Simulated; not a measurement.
## TePb (Fm-3m): gap on mesh against volume, fitted and tested on a withheld row

System: TePb (Fm-3m), 1 Te and 1 Pb in the cell. From the study “TePb (Fm-3m): zone-centre modes under pressure”.

Method: DFT PBE, scalar-relativistic, plane waves, PAW; PAW set soft_1. Settings shared by all rows: cutoff 420 eV. Spin-orbit coupling is left out, which can matter for the heavy elements here. Only the zone centre was solved, so an instability at another wavevector cannot show here.

Each row is one cell with its response, relaxed at fixed volume as far as symmetry leaves anything free; energies are extrapolated to zero smearing, and E0 is that at rest; imaginary frequencies occur in the series; shape and atoms are relaxed in each cell where symmetry leaves them free.

The table, with one value held back:

```csv
volume (Å³/atom),gap on mesh (eV)
31.896,0.6071
32.605,0.6608
33.313,0.7101
34.022,0.7553
34.731,0.7967
35.085,0.8160
35.44,0.8344
36.149,?
36.857,0.8997
37.566,0.9277
```

In doubt: the program warns that the response may not be converged on this k-mesh (in some of the runs), which bears on the force constants and all frequencies.

Choose a law, fit it, and give the withheld gap on mesh (volume = 36.149 Å³/atom).

**Law.** While the same band edges bound the gap, it moves smoothly with the deformation; a parabola in u = ln(V/35.085) holds the slope and its change. In symbols, E_g = c0 + c1 u + c2 u², with gap on mesh in eV.

**Fit.** Least squares on 9 rows gives c0 = 0.815983, c1 = 1.86733 and c2 = -3.40492.

```csv
volume (Å³/atom),u,computed,fit,computed − fit
31.896,-0.095293,0.6071,0.60712,-0.00002
32.605,-0.073308,0.6608,0.66079,0.00001
33.313,-0.051826,0.7101,0.71006,0.00004
34.022,-0.030766,0.7553,0.75531,-0.00001
34.731,-0.010141,0.7967,0.79670,0.00000
35.085,0,0.8160,0.81598,0.00002
35.44,0.010067,0.8344,0.83444,-0.00004
36.857,0.049272,0.8997,0.89972,-0.00002
37.566,0.068326,0.9277,0.92767,0.00003
```

The slope at u = 0 is 1.87 eV per unit of ln V, the volume deformation potential of the gap.

**Prediction.** At volume = 36.149 Å³/atom, u = 0.029876, so the law predicts 0.86873 eV. The computed value is 0.8686 eV, 0.00013 below the prediction (under 0.1 % of it). The row lies between fitted rows, so this is an interpolation. The miss is 5.6 times the rms residual of the fit, 0.00002.

Measured cost of this study's runs, whether or not they are used above (PBE, TePb, 2 atoms, cutoff 420 eV), all on 4 threads of Intel Xeon Platinum 8581C at 2.10GHz (Emerald Rapids), shared host:

| run | k-mesh | runs | wall time |
| --- | --- | --- | --- |
| cell relaxation | 8×8×8 | 1 | 2 s |
| cell relaxation | 16×16×16 | 1 | 3.7 s |
| DFPT phonons and Raman tensors | 16×16×16 | 1 | 5.9 min |
| SCF | 16×16×16 | 9 | 1.5 to 1.8 s each |
| DFPT phonons | 16×16×16 | 9 | 65 to 80 s each |

[Logs are printed without paths, hosts, clocks, repeated set-up lines and the standing remarks that a program may print on its own settings, such as how far it seeks lower states.]

[Hosts, paths, dates, database ids (printed as entryN), source tags and the programs' standing remarks are cut or masked in the printed files.]
